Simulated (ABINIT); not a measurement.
Computed results, one entry a study.

SiC (Moissanite 3C): from the cell to the phonon bands. Symmetry: F-43m, No. 216, cubic system. Conventional cell: a = 4.380 Å, b = 4.380 Å, c = 4.380 Å, α = 90.00°, β = 90.00°, γ = 90.00°. Si has 4 C at 1.90 Å nearest. Nearest to C lie 4 Si at 1.90 Å. Farther neighbours are not listed. The calculation used DFT PBE, scalar-relativistic, plane waves, PseudoDojo stringent norm-conserving pseudopotentials in ABINIT 10.8.3, with cutoff 37 Ha, 8×8×8 k-mesh, nonlocal form spherical harmonics, fixed occupations, tolvrs 1.00e-10, 4×4×4 q-mesh in one of its runs. The space group after relaxation is F-43m. The volume per atom is 10.5 Å³ and the highest optical zone-centre mode (no LO-TO term) is 777 cm⁻¹. The highest mode moved by the LO-TO term is 942.8 cm⁻¹ and the mean high-frequency dielectric constant is 7.10. The largest Born charge in size (third of the trace) is 2.71 e, the mean static dielectric constant is 10.5 and the q mesh is 4×4×4. The lowest mode on the q mesh (acoustic ones at the zone centre apart) is 195.0 cm⁻¹. The zero-point energy per atom is 108.4 meV, the heat capacity at 300 K is 13.8 J/(mol atoms K) and the vibrational entropy at 300 K is 8.69 J/(mol atoms K). The imaginary modes on the q mesh are none. SiC (Moissanite 3C) is dynamically stable on the 4×4×4 mesh; its spectrum reaches 943 cm⁻¹. At the PBE level the optical modes of SiC (Moissanite 3C) at the zone centre (no LO-TO term) lie at 777 cm⁻¹. The program's warnings: ASR/=0 not allowed with q/=0 => ASR reset to 0 locally 
. The base run prints -0.31 GPa, mostly the error of a finite basis; the relaxation, with a smoothed and higher cutoff, had brought the cell to rest. These are harmonic frequencies at zero temperature: anharmonic shifts and linewidths and thermal expansion are left out.

```xyz
2
Lattice="0.0000 2.1900 2.1900 2.1900 0.0000 2.1900 2.1900 2.1900 0.0000" Properties=species:S:1:pos:R:3 pbc="T T T"
Si    0.0000    0.0000    0.0000
C     1.0950    1.0950    1.0950
```

Measured cost of this study's runs, whether or not they are used above (ABINIT, PBE, SiC, 2 atoms, k-mesh 8×8×8), on shared hosts:

| run | cutoff | q-mesh | hardware | runs | wall time |
| --- | --- | --- | --- | --- | --- |
| single point | 37 Ha | – | 4 MPI ranks of Arm Neoverse V2 | 2 | 3.1 to 3.4 s each |
| relax cell and atoms | 46 Ha | – | 4 MPI ranks of Arm Neoverse V2 | 1 | 11 s |
| non-self-consistent bands | 37 Ha | – | 4 MPI ranks of Arm Neoverse V2 | 1 | 3 s |
| zone-centre linear response | 37 Ha | – | 4 MPI ranks of Arm Neoverse V2 | 1 | 61 s |
| zone-centre analysis | 37 Ha | – | 1 thread of Arm Neoverse V2 | 1 | 0.48 s |
| phonons by linear response | 37 Ha | 4×4×4 | 4 MPI ranks of Arm Neoverse V2 | 1 | 11 min |
| phonon dispersion | 37 Ha | 4×4×4 | 1 thread of Arm Neoverse V2 | 1 | 0.67 s |
| phonon density of states | 37 Ha | 4×4×4 | 1 thread of Arm Neoverse V2 | 1 | 5.2 s |

Each time is that of one step. Some steps read the files of earlier runs, which need not all be listed here.

[Host names and launcher messages were left out of these logs when they were recorded.]

[Logs are printed without paths, hosts, clocks, repeated set-up lines and the standing remarks that a program may print on its own settings, such as how far it seeks lower states.]

[Hosts, paths, dates, database ids (printed as entryN), source tags and the programs' standing remarks are cut or masked in the printed files.]
